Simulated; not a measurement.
## H_F in LiTaF6 (R-3), charge −1

Aim: the structure, spin and electronic states of H_F in LiTaF6 (R-3) with charge −1. The model is a cell of 64 host atoms with 1 F taken out and 1 H put in.

Method: plane-wave PAW DFT, PBEsol; relaxation and single points of a defect supercell at fixed charge in a uniform background.

### 1. Set-up

The cell holds 64 atoms: 8 Li, 8 Ta, 47 F and 1 H. Cell: a = 11.134 Å, b = 11.134 Å, c = 11.134 Å, α = 60.0°, β = 60.0°, γ = 60.0°. It derives from LiTaF6 (space group R-3). Nearest the centre at fractional (0.379, 0.618, 0.624): H31 at 0.00 Å, Ta58 at 1.91 Å, Li25 at 2.03 Å, F56 at 2.70 Å, F46 at 2.70 Å, F13 at 2.70 Å, F19 at 2.70 Å, F30 at 2.87 Å. The cell carries charge −1.

Coordinates:

```xyz
64
Lattice="5.5634 3.2120 9.0934 -5.5634 3.2120 9.0934 0.0000 -6.4240 9.0934" Properties=species:S:1:pos:R:3 pbc="T T T"
Li    0.0000    0.0000    6.8200
Ta    0.0000    0.0000    0.0000
F     1.4170   -0.8578    7.9924
F    -1.4514   -0.7983    7.9924
F     0.0343    1.6561    7.9924
F    -1.4170    0.8578    5.6477
F     1.4514    0.7983    5.6477
F    -0.0343   -1.6561    5.6477
Li    0.0000   -3.2120   11.3667
Ta    0.0000   -3.2120    4.5467
F     1.4170   -4.0698   12.5391
F    -1.4514   -4.0103   12.5391
F     0.0343   -1.5559   12.5391
F    -1.4170   -2.3542   10.1944
F     1.4514   -2.4137   10.1944
F    -0.0343   -4.8681   10.1944
Li   -2.7817    1.6060   11.3667
Ta   -2.7817    1.6060    4.5467
F    -1.3646    0.7482   12.5391
F    -4.2331    0.8077   12.5391
F    -2.7474    3.2621   12.5391
F    -4.1987    2.4638   10.1944
F    -1.3303    2.4043   10.1944
F    -2.8160   -0.0501   10.1944
Li   -2.7817   -1.6060   15.9134
Ta   -2.7817   -1.6060    9.0934
F    -1.3646   -2.4638   17.0858
F    -4.2331   -2.4043   17.0858
F    -2.7474    0.0501   17.0858
F    -4.1987   -0.7482   14.7411
H    -1.3303   -0.8077   14.7411
F    -2.8160   -3.2621   14.7411
Li    2.7817    1.6060   11.3667
Ta    2.7817    1.6060    4.5467
F     4.1987    0.7482   12.5391
F     1.3303    0.8077   12.5391
F     2.8160    3.2621   12.5391
F     1.3646    2.4638   10.1944
F     4.2331    2.4043   10.1944
F     2.7474   -0.0501   10.1944
Li    2.7817   -1.6060   15.9134
Ta    2.7817   -1.6060    9.0934
F     4.1987   -2.4638   17.0858
F     1.3303   -2.4043   17.0858
F     2.8160    0.0501   17.0858
F     1.3646   -0.7482   14.7411
F     4.2331   -0.8077   14.7411
F     2.7474   -3.2621   14.7411
Li    0.0000    3.2120   15.9134
Ta    0.0000    3.2120    9.0934
F     1.4170    2.3542   17.0858
F    -1.4514    2.4137   17.0858
F     0.0343    4.8681   17.0858
F    -1.4170    4.0698   14.7411
F     1.4514    4.0103   14.7411
F    -0.0343    1.5559   14.7411
Li    0.0000    0.0000   20.4601
Ta    0.0000    0.0000   13.6401
F     1.4170   -0.8578   21.6325
F    -1.4514   -0.7983   21.6325
F     0.0343    1.6561   21.6325
F    -1.4170    0.8578   19.2878
F     1.4514    0.7983   19.2878
F    -0.0343   -1.6561   19.2878
```

Known beforehand: the electronic dielectric constant, 2.05, and the static one, 6.02, from a response run on this crystal (DFPT, PBEsol) at that run's own cell.

The cell's shortest repeat is 11.1 Å.

The total moment is held at 1 μB.

### 2. Geometry, PBEsol

Each atom starts 0.05 Å or so off its site in a random direction. Forces are taken at one point at (¼, ¼, ¼). The cell holds 1 electron more than the neutral one, with a uniform background that keeps it neutral on the whole. The electron count is odd, so at least one spin is unpaired; this run locks the moment at 1 μB.

qm1_M1.relax/input.yaml reads:

```yaml
crystal:
  lattice:
    - [2.78168827, 1.60600849, 4.54669974]
    - [-2.78168827, 1.60600849, 4.54669974]
    - [0.0, -3.21201693, 4.54669976]
  atoms:
    - { symbol: Li, position: [0.5, 0.5, 0.5] }
    - { symbol: Ta, position: [0.0, 0.0, 0.0] }
    - { symbol: F, position: [0.75164152, 0.24222291, 0.76398235] }
    - { symbol: F, position: [0.24222291, 0.76398235, 0.75164152] }
    - { symbol: F, position: [0.76398235, 0.75164152, 0.24222291] }
    - { symbol: F, position: [0.24835848, 0.75777709, 0.23601765] }
    - { symbol: F, position: [0.75777709, 0.23601765, 0.24835848] }
    - { symbol: F, position: [0.23601765, 0.24835848, 0.75777709] }
  supercell: [2, 2, 2]
  defects: [{ substitution: { at: 30, symbol: H } }]
total_charge: -1
basis:
  ecutwfc: 420
  xc_grid: 2
hamiltonian:
  xc: pbesol
kpoints:
  mp_grid: { grid: [1, 1, 1], shift: [0.25, 0.25, 0.25] }
magnetization:
  spin_polarized: true
  initial_magnetization: 1
  spin_locking: { lock_magnetization: hard }
scf:
  occupations: { method: fixed }
  max_iter: 100
output:
  forces: true
  charged_corrections: { epsilon: 2.05, static_epsilon: 6.02 }
relax:
  f_tol: 0.02
  max_steps: 80
  random_displacement: { amplitude: 0.05, seed: 252 }
checkpoint:
  write: "../qm1_M1.relax.run"
  compress: false
  write_wavefunctions: true
  write_every: 100000
```

Run with:

```sh
$ dft run input.yaml --threads 4 --pin off --max-ram 7536MiB --backend cpu --events-out ev --progress --plain --runs-dir out
```

Numbers of over 12 decimals in the logs are rounded to 6 here.

The log of the run:

```text
[... repeated set-up lines and file paths are left out, and long positions are rounded to six places ...]
Engine: dft, aarch64-unknown-linux-gnu
Pseudopotentials: kind: paw
Pseudopotential: Li, paw, valence charge 3, recommended cutoff 420 eV (normal), Li.paw
Pseudopotential: Ta, paw, valence charge 13, recommended cutoff 420 eV (normal), Ta.paw
Pseudopotential: F, paw, valence charge 7, recommended cutoff 420 eV (normal), F.paw
Pseudopotential: H, paw, valence charge 1, recommended cutoff 420 eV (normal), H.paw
Functional definition: PBEsol
  exchange = pbesol_x
  correlation = pbesol_c
Crystal: 64 atoms, lattice volume = 974.976 Å³
Basis set: ecut = 420 eV, 19063 PW (Γ), exchange–correlation on 150×150×150 points (8 copies of the dense FFT grid, shifted against one another)
Bands: 294, of which v1, the nominal top of the filled ones, is band 230 counted from 1 (229 counted from 0)
Symmetry: 1 space group operations
k-points: 1
Non-local potential: Li, projectors of the file, l = 0: 3, l = 1: 2, l = 2: 1
Non-local potential: Ta, projectors of the file, l = 0: 3, l = 1: 2, l = 2: 2, l = 3: 1
Non-local potential: F, projectors of the file, l = 0: 2, l = 1: 2, l = 2: 1
Non-local potential: H, projectors of the file, l = 0: 2, l = 1: 1
PAW form: soft (Blöchl's): semilocal exchange-correlation on the pseudo side does not see the compensation charge
PAW frozen core: Ta, regenerated for the run's functional, and the local potential with it (the file was generated under x = pbe(κ = 0.804, μ = 0.219515), c = pbe(β = 0.066725))
PAW frozen core: F, regenerated for the run's functional, and the local potential with it (the file was generated under x = pbe(κ = 0.804, μ = 0.219515), c = pbe(β = 0.066725))
PAW one-centre angular grid: Li, 110 points (default); XC on 64 Gauss nodes
PAW one-centre angular grid: Ta, 590 points (default); XC on 64 Gauss nodes
PAW one-centre angular grid: F, 110 points (default); XC on 64 Gauss nodes
PAW one-centre angular grid: H, 110 points (default); XC on 64 Gauss nodes
Initial density: superposition of atomic densities (chi_scale 0.1, normalization cell, long waves kept (reshape's long-wave potential 0.29 eV rms))
Starting moments: Σ|m| = 1 μB on 64 of 64 sites
Initial wavefunctions: pseudopotential atomic-orbital guess
Functional: x = pbesol(κ = 0.804, μ = 0.123457), c = pbesol(β = 0.046)
SCF iter   1: F=—  HF=-117797.351245 eV  |F-HF|=—  |Δ(HF+E_count)|=         —  Δρ=3.97e-2 (↑3.97e-2 ↓3.71e-2)  dr2=8.35e1  dr2_m=3.02e-1  M=1.000 μB ∫|m|=1.095 μB  β_m=0.30  ethr=3.10e-3  ⟨swp⟩=5.0  Hψ=1736  notcnv=0  defer=124
preconditioner: auto → Resta (q_TF=auto, 2.406 Å⁻¹)  ε∞=3.5  [insulator: Δε(μ)=0.005 eV  Ē_g=14.651 eV  n_scr=258 (ndim 8)  ℏωp=23.2 eV  f_vac=0.201  ε∞_Penn≈3.5]
spin=Collinear: Resta preconditioning applied to the charge; magnetization (m = ρ↑ − ρ↓) channel mixes plain (no charge-response kernel on spin).
SCF iter   2: F=—  HF=-117782.053832 eV  |F-HF|=—  |Δ(HF+E_count)|=    1.53e1  Δρ=1.89e-2 (↑1.89e-2 ↓1.70e-2)  dr2=1.76e1  dr2_m=1.75e-1  M=1.000 μB ∫|m|=1.076 μB  β_m=0.39  ethr=3.10e-3  ⟨swp⟩=3.0  Hψ=1057  notcnv=0  defer=117
SCF iter   3: F=—  HF=-117778.584979 eV  |F-HF|=—  |Δ(HF+E_count)|=    3.47e0  Δρ=1.56e-2 (↑1.56e-2 ↓8.48e-3)  dr2=7.32e0  dr2_m=3.87e-1  M=1.000 μB ∫|m|=1.110 μB  β_m=0.46  ethr=3.10e-3  ⟨swp⟩=2.0  Hψ=922  notcnv=0  defer=117
SCF iter   4: F=—  HF=-117777.859214 eV  |F-HF|=—  |Δ(HF+E_count)|=   7.26e-1  Δρ=1.15e-2 (↑1.15e-2 ↓5.08e-3)  dr2=3.84e0  dr2_m=2.34e-1  M=1.000 μB ∫|m|=1.103 μB  β_m=0.51  ethr=1.60e-3  ⟨swp⟩=2.5  Hψ=1046  notcnv=0  defer=108
SCF iter   5: F=—  HF=-117777.936715 eV  |F-HF|=—  |Δ(HF+E_count)|=   7.75e-2  Δρ=1.17e-2 (↑1.17e-2 ↓2.69e-3)  dr2=4.45e0  dr2_m=2.69e-1  M=1.000 μB ∫|m|=1.134 μB  β_m=0.43  ethr=8.36e-4  ⟨swp⟩=3.0  Hψ=1555  notcnv=0  defer=121
SCF iter   6: F=—  HF=-117777.674365 eV  |F-HF|=—  |Δ(HF+E_count)|=   2.62e-1  Δρ=1.25e-2 (↑1.25e-2 ↓1.72e-3)  dr2=3.95e0  dr2_m=3.41e-1  M=1.000 μB ∫|m|=1.177 μB  β_m=0.52  ethr=8.36e-4  ⟨swp⟩=2.0  Hψ=676  notcnv=0  defer=121
SCF iter   7: F=—  HF=-117777.544773 eV  |F-HF|=—  |Δ(HF+E_count)|=   1.30e-1  Δρ=1.11e-2 (↑1.11e-2 ↓1.43e-3)  dr2=3.06e0  dr2_m=2.73e-1  M=1.000 μB ∫|m|=1.187 μB  β_m=0.64  ethr=8.36e-4  ⟨swp⟩=3.0  Hψ=651  notcnv=0  defer=108
SCF iter   8: F=—  HF=-117777.487487 eV  |F-HF|=—  |Δ(HF+E_count)|=   5.73e-2  Δρ=1.10e-2 (↑1.10e-2 ↓1.28e-3)  dr2=3.13e0  dr2_m=2.68e-1  M=1.000 μB ∫|m|=1.166 μB  β_m=0.82  ethr=6.67e-4  ⟨swp⟩=1.0  Hψ=484  notcnv=0  defer=114
SCF iter   9: F=—  HF=-117777.599796 eV  |F-HF|=—  |Δ(HF+E_count)|=   1.12e-1  Δρ=1.08e-2 (↑1.08e-2 ↓1.39e-3)  dr2=2.80e0  dr2_m=2.56e-1  M=1.000 μB ∫|m|=1.175 μB  β_m=0.66  ethr=6.67e-4  ⟨swp⟩=4.0  Hψ=1168  notcnv=0  defer=111
SCF iter  10: F=—  HF=-117777.670676 eV  |F-HF|=—  |Δ(HF+E_count)|=   7.09e-2  Δρ=1.23e-2 (↑1.23e-2 ↓7.98e-4)  dr2=3.64e0  dr2_m=3.36e-1  M=1.000 μB ∫|m|=1.194 μB  β_m=0.69  ethr=6.09e-4  ⟨swp⟩=2.0  Hψ=487  notcnv=0  defer=112
SCF iter  11: F=—  HF=-117777.623759 eV  |F-HF|=—  |Δ(HF+E_count)|=   4.69e-2  Δρ=1.20e-2 (↑1.20e-2 ↓8.50e-4)  dr2=3.46e0  dr2_m=3.20e-1  M=1.000 μB ∫|m|=1.189 μB  β_m=0.84  ethr=6.09e-4  ⟨swp⟩=1.0  Hψ=614  notcnv=0  defer=124
SCF iter  12: F=—  HF=-117777.530111 eV  |F-HF|=—  |Δ(HF+E_count)|=   9.36e-2  Δρ=8.71e-3 (↑8.71e-3 ↓7.68e-4)  dr2=2.10e0  dr2_m=1.69e-1  M=1.000 μB ∫|m|=1.157 μB  β_m=0.72  ethr=6.09e-4  ⟨swp⟩=2.0  Hψ=492  notcnv=0  defer=111
SCF iter  13: F=—  HF=-117777.531093 eV  |F-HF|=—  |Δ(HF+E_count)|=   9.82e-4  Δρ=1.01e-2 (↑1.01e-2 ↓5.59e-4)  dr2=2.70e0  dr2_m=2.28e-1  M=1.000 μB ∫|m|=1.155 μB  β_m=0.66  ethr=4.58e-4  ⟨swp⟩=2.0  Hψ=487  notcnv=0  defer=116
SCF iter  14: F=—  HF=-117777.500975 eV  |F-HF|=—  |Δ(HF+E_count)|=   3.01e-2  Δρ=6.58e-3 (↑6.58e-3 ↓5.46e-4)  dr2=1.10e0  dr2_m=9.54e-2  M=1.000 μB ∫|m|=1.120 μB  β_m=0.50  ethr=4.58e-4  ⟨swp⟩=2.0  Hψ=660  notcnv=0  defer=114
SCF iter  15: F=—  HF=-117777.490489 eV  |F-HF|=—  |Δ(HF+E_count)|=   1.05e-2  Δρ=5.41e-3 (↑5.41e-3 ↓2.80e-4)  dr2=7.50e-1  dr2_m=6.49e-2  M=1.000 μB ∫|m|=1.108 μB  β_m=0.21  ethr=2.40e-4  ⟨swp⟩=1.0  Hψ=506  notcnv=0  defer=97
SCF iter  16: F=—  HF=-117777.478789 eV  |F-HF|=—  |Δ(HF+E_count)|=   1.17e-2  Δρ=1.97e-3 (↑1.97e-3 ↓2.98e-4)  dr2=7.79e-2  dr2_m=8.55e-3  M=1.000 μB ∫|m|=1.073 μB  β_m=0.24  ethr=1.63e-4  ⟨swp⟩=1.0  Hψ=506  notcnv=0  defer=82
SCF iter  17: F=—  HF=-117777.475153 eV  |F-HF|=—  |Δ(HF+E_count)|=   3.64e-3  Δρ=2.28e-3 (↑2.28e-3 ↓2.44e-4)  dr2=1.30e-1  dr2_m=1.15e-2  M=1.000 μB ∫|m|=1.070 μB  β_m=0.43  ethr=1.70e-5  ⟨swp⟩=2.0  Hψ=510  notcnv=0  defer=123
[...]
SCF iter  15: F=—  HF=-117778.828981 eV  |F-HF|=—  |Δ(HF+E_count)|=   3.07e-7  Δρ=1.41e-5 (↑1.41e-5 ↓2.28e-6)  dr2=4.91e-6  dr2_m=4.33e-7  M=1.000 μB ∫|m|=1.064 μB  β_m=0.25  ethr=1.94e-9  ⟨swp⟩=1.0  Hψ=506  notcnv=0  defer=82
SCF iter  16: F=—  HF=-117778.828981 eV  |F-HF|=—  |Δ(HF+E_count)|=   6.17e-9  Δρ=9.68e-6 (↑9.68e-6 ↓1.19e-6)  dr2=2.50e-6  dr2_m=2.03e-7  M=1.000 μB ∫|m|=1.064 μB  β_m=0.19  ethr=1.07e-9  ⟨swp⟩=1.0  Hψ=506  notcnv=0  defer=82
iter 17 did not close the SCF: its close was put off for a magnetic moment that had not settled (scf_convergence_deferred on its scf_iter line)
SCF iter  17: F=-117778.828981 eV  HF=-117778.828981 eV  |F-HF|=1.10e-8  |Δ(HF+E_count)|=   3.12e-8  Δρ=2.07e-6 (↑2.07e-6 ↓9.96e-7)  dr2=6.24e-8  dr2_m=8.17e-9  M=1.000 μB ∫|m|=1.064 μB  β_m=0.21  ethr=2.18e-11  ⟨swp⟩=2.5  Hψ=1563  notcnv=0
iter 18 did not close the SCF: its close was put off for a magnetic moment that had not settled (scf_convergence_deferred on its scf_iter line)
SCF iter  18: F=-117778.828981 eV  HF=-117778.828981 eV  |F-HF|=3.53e-8  |Δ(HF+E_count)|=   3.59e-9  Δρ=2.27e-6 (↑2.27e-6 ↓8.18e-7)  dr2=8.04e-8  dr2_m=1.10e-8  M=1.000 μB ∫|m|=1.064 μB  β_m=0.34  ethr=1.36e-11  ⟨swp⟩=2.0  Hψ=1226  notcnv=0
iter 19 did not close the SCF: its close was put off for a magnetic moment that had not settled (scf_convergence_deferred on its scf_iter line)
SCF iter  19: F=-117778.828981 eV  HF=-117778.828981 eV  |F-HF|=4.54e-8  |Δ(HF+E_count)|=   1.09e-8  Δρ=1.53e-6 (↑1.53e-6 ↓3.20e-7)  dr2=6.00e-8  dr2_m=5.02e-9  M=1.000 μB ∫|m|=1.064 μB  β_m=0.32  ethr=1.36e-11  ⟨swp⟩=2.0  Hψ=1455  notcnv=0
iter 20 did not close the SCF: its close was put off for a magnetic moment that had not settled (scf_convergence_deferred on its scf_iter line)
SCF iter  20: F=-117778.828981 eV  HF=-117778.828981 eV  |F-HF|=1.65e-8  |Δ(HF+E_count)|=   1.38e-9  Δρ=8.83e-7 (↑8.83e-7 ↓1.91e-7)  dr2=2.15e-8  dr2_m=1.60e-9  M=1.000 μB ∫|m|=1.064 μB  β_m=0.25  ethr=1.31e-11  ⟨swp⟩=2.0  Hψ=1265  notcnv=0
iter 21 did not close the SCF: its close was put off for a magnetic moment that had not settled (scf_convergence_deferred on its scf_iter line)
SCF iter  21: F=-117778.828981 eV  HF=-117778.828981 eV  |F-HF|=5.54e-9  |Δ(HF+E_count)|=  1.89e-10  Δρ=5.53e-7 (↑5.53e-7 ↓1.46e-7)  dr2=7.83e-9  dr2_m=6.58e-10  M=1.000 μB ∫|m|=1.064 μB  β_m=0.24  ethr=4.69e-12  ⟨swp⟩=1.0  Hψ=1102  notcnv=0
SCF iter  22: F=-117778.828981 eV  HF=-117778.828981 eV  |F-HF|=2.55e-9  |Δ(HF+E_count)|=  1.02e-10  Δρ=3.91e-7 (↑3.91e-7 ↓1.25e-7)  dr2=3.84e-9  dr2_m=3.07e-10  M=1.000 μB ∫|m|=1.064 μB  ethr=1.71e-12  ⟨swp⟩=1.0  Hψ=1102  notcnv=0
SCF 5 converged in 22 iterations: F = -117778.828981 eV  dr2 = 3.84e-9
relax step   5: F+E_penalty+E_count = -117778.82898133 eV  Δ(F+E_penalty+E_count) = -1.851e-3 eV  max|allowed force component| = 1.830e-2 eV/Å  Δτ_max = 0.0276 Å  (22 SCF iters, accepted)
NSCF: frozen V_eff on 1 k-points
the band table was solved once a step of the walk had ended and its energy, with any forces and stress, was formed, with the checks that follow a solve (2369 applications of the Hamiltonian). They found nothing against the state; [...]
SCF converged after 22 iterations
Stability checked in part: among states of this total moment the steps that led to this state did not find it unstable. No probe was made; neither looks for a lower state of another moment (fixed_total_moment; see scf.lower_state_search)
Magnetization: 1.0000 μB (230.0000 up, 229.0000 down)
Absolute magnetization: 1.0704 μB (∫|ρ↑−ρ↓|, with the PAW one-centre terms)
Spin contamination: 0.0009 ħ² per cell (⟨S²⟩ above its minimum at these occupations)
Per-site moments (μB) at R_I (Å): [(1.8378870808768684e-5, 0.832630), (0.036002, 0.788192), (0.00141056, 0.789034), [... 61 left out ...]
Free energy (F): -117778.828981 eV
Harris-Foulkes:  -117778.828981 eV  (|F-HF|=2.55e-9)
Internal energy: -117778.828981 eV  (E = F + TS)
E sigma→0 (E₀):  -117778.828981 eV
Fermi energy:    5.314001 (↑ 5.314001, ↓ 1.400419) eV
--- Per-component energies (eV) ---
  E_band       = -5994.473939
  E_kinetic    = 12754.541378
  E_local      = -47112.892790  (includes V_loc(G=0)·N_el)
  E_nonlocal   = 3340.218135
  E_hartree    = 17808.913422
  E_xc         = -5501.247756
  E_vxc        = -6484.310001  (∫ρ·V_xc dr)
  E_paw        = -75441.523190  (= ΣΔE_a)
  E_vpaw       = -4109.952427  (= ΣTr[D̂ρ^β])
  E_aug_tail   = 0.095909  (compensation charges beyond the density's cutoff)
  E_ewald      = -23630.638066
  E_core_change = 3.703976  (= ΣΔE_core)
  E_smearing   = -0.000000  (= −TS)
  E_closure    = -0.000000  (closes the sum)
  E_deformation_potential = -9.773394  (in the stress; not in F)
  Σ components = -117778.828981   (vs F -117778.828981, Δ=0.00e0)
--- Forces (eV/Å), atoms counted from 1 ---
  atom   1  Li     0.00149058     0.00744159    -0.00741254
  atom   2  Ta    -0.01692276    -0.00002633     0.00498154
  [... 10 atoms left out ...]
  atom  13  F     -0.00215575    -0.01830480    -0.00461028
  [... 5 atoms left out ...]
  atom  19  F      0.00087011     0.01021836    -0.01115117
  [... 5 atoms left out ...]
  atom  25  Li    -0.00776110    -0.00167059     0.00788281
  [... 1 atom left out ...]
  atom  27  F      0.00420970     0.00432455    -0.00347099
  [... 2 atoms left out ...]
  atom  30  F     -0.00114882    -0.00271693    -0.00435767
  atom  31  H     -0.00497211    -0.01369268     0.00251400
  atom  32  F      0.00348019     0.01006487     0.00213741
  [... 13 atoms left out ...]
  atom  46  F     -0.00256385    -0.01093918     0.01457539
  [... 9 atoms left out ...]
  atom  56  F      0.01053958     0.01758503     0.00513620
  [... 1 atom left out ...]
  atom  58  Ta    -0.01011809    -0.00373580     0.00959874
  [... 6 atoms left out ...]
  max |Σ_I F_I| component: 3.34e-5 eV/Å
--- Charged-cell corrections in eV (Makov–Payne, q = -1.000 e, ε = 6.020) ---
  F (periodic)     = -117778.828981  (uncorrected; the corrections below are reported, never added to it)
  E_corr1          = +0.348364  (monopole, q²α_M/2εL)
  F Makov-Payne    = -117778.480617  (F + E_corr1; no measured alignment; for a localised charge, not one spread in a band: unchecked)
  no potential alignment in this run, which stands beside a crystal: run the host's input off dft write-host-input, and read the two finished runs by dft place-levels (neither reads a slab, a wire or a sheet, whose cell leaves a vacuum)
--- Band table (eV) ---
  k-point 0 ↑: bands = ["-67.0229", "-67.0201", "-67.0171", "-67.0046", [... 286 left out ...] "12.4305", "12.4804", "12.6583", "12.6890"]
  k-point 0 ↓: bands = ["-66.9851", "-66.9798", "-66.9763", "-66.9594", [... 286 left out ...] "12.4368", "12.4965", "12.6680", "12.7068"]
--- Relaxed structure (5 steps of the walk, 5 accepted, 0 SCFs on fresh bases) ---
  F+E_penalty+E_count = -117778.82898133 eV   max|allowed force component| = 1.830e-2 eV/Å
  atoms:
    - { symbol: Li, position: [0.250436, 0.250092, 0.249560] }
    - { symbol: Ta, position: [-0.000506, 0.001106, -0.000314] }
    [... 10 atoms left out ...]
    - { symbol: F, position: [0.379218, 0.378022, 0.624710] }
    [... 5 atoms left out ...]
    - { symbol: F, position: [0.372831, 0.626459, 0.383159] }
    [... 5 atoms left out ...]
    - { symbol: Li, position: [0.250685, 0.749945, 0.749273] }
    [... 1 atom left out ...]
    - { symbol: F, position: [0.375344, 0.622280, 0.880228] }
    [... 2 atoms left out ...]
    - { symbol: F, position: [0.127040, 0.876235, 0.616488] }
    - { symbol: H, position: [0.382798, 0.613168, 0.620745] }
    - { symbol: F, position: [0.119358, 0.624557, 0.876019] }
    [... 13 atoms left out ...]
    - { symbol: F, position: [0.621491, 0.379086, 0.621225] }
    [... 9 atoms left out ...]
    - { symbol: F, position: [0.612665, 0.630200, 0.381004] }
    [... 1 atom left out ...]
    - { symbol: Ta, position: [0.498784, 0.501385, 0.500483] }
    [... 6 atoms left out ...]
```

Run time: 6.8 min. Hardware: 4 threads of Arm Neoverse V1, shared host; peak memory 3.2 GiB.

The steps of the relaxation:

| step | energy less that of the first step (eV) | largest force component (eV/Å) |
| --- | --- | --- |
| 1 | 0.0000 | 3.2563 |
| 2 | -1.1595 | 0.8692 |
| 3 | -1.3409 | 0.1345 |
| 4 | -1.3521 | 0.0401 |
| 5 | -1.3540 | 0.0183 |

The atoms that moved most (Å, from the sites as typed, ahead of the random displacement, the mean shift of all atoms taken out):

| atom | dx | dy | dz | length |
| --- | --- | --- | --- | --- |
| F56 | -0.060 | -0.016 | 0.028 | 0.068 |
| H31 | 0.052 | 0.015 | -0.037 | 0.065 |
| F19 | -0.044 | -0.004 | 0.034 | 0.056 |
| Li33 | -0.037 | -0.025 | 0.027 | 0.052 |
| F13 | -0.025 | -0.029 | 0.030 | 0.049 |
| F36 | 0.034 | 0.024 | -0.025 | 0.048 |
| F46 | -0.013 | -0.033 | 0.009 | 0.037 |
| F30 | 0.034 | 0.006 | -0.010 | 0.035 |

The largest force component ends at 0.0183 eV/Å, within the tolerance of 0.02 eV/Å. The energy fell by 1.35 eV, counted from the randomly displaced start.

Neighbours of H31 at the end:

| atom | distance (Å) |
| --- | --- |
| Ta58 | 1.827 |
| Li25 | 2.089 |
| F13 | 2.616 |
| F56 | 2.617 |
| F19 | 2.630 |
| F46 | 2.631 |
| F30 | 2.887 |
| F32 | 2.888 |
| F27 | 2.900 |
| F29 | 2.909 |

(Part 1 of 2 ends here.)

[Logs are printed without paths, hosts, clocks, repeated set-up lines and the standing remarks that a program may print on its own settings, such as how far it seeks lower states.]

[Hosts, paths, dates, database ids (printed as entryN), source tags and the programs' standing remarks are cut or masked in the printed files.]

[A defect's name tells the site on which it was built; relaxed atoms can leave that site.]

[For some hosts the program warned that the k-mesh of the response run may be too coarse for force constants and the static dielectric constant; such warnings are not shown here.]
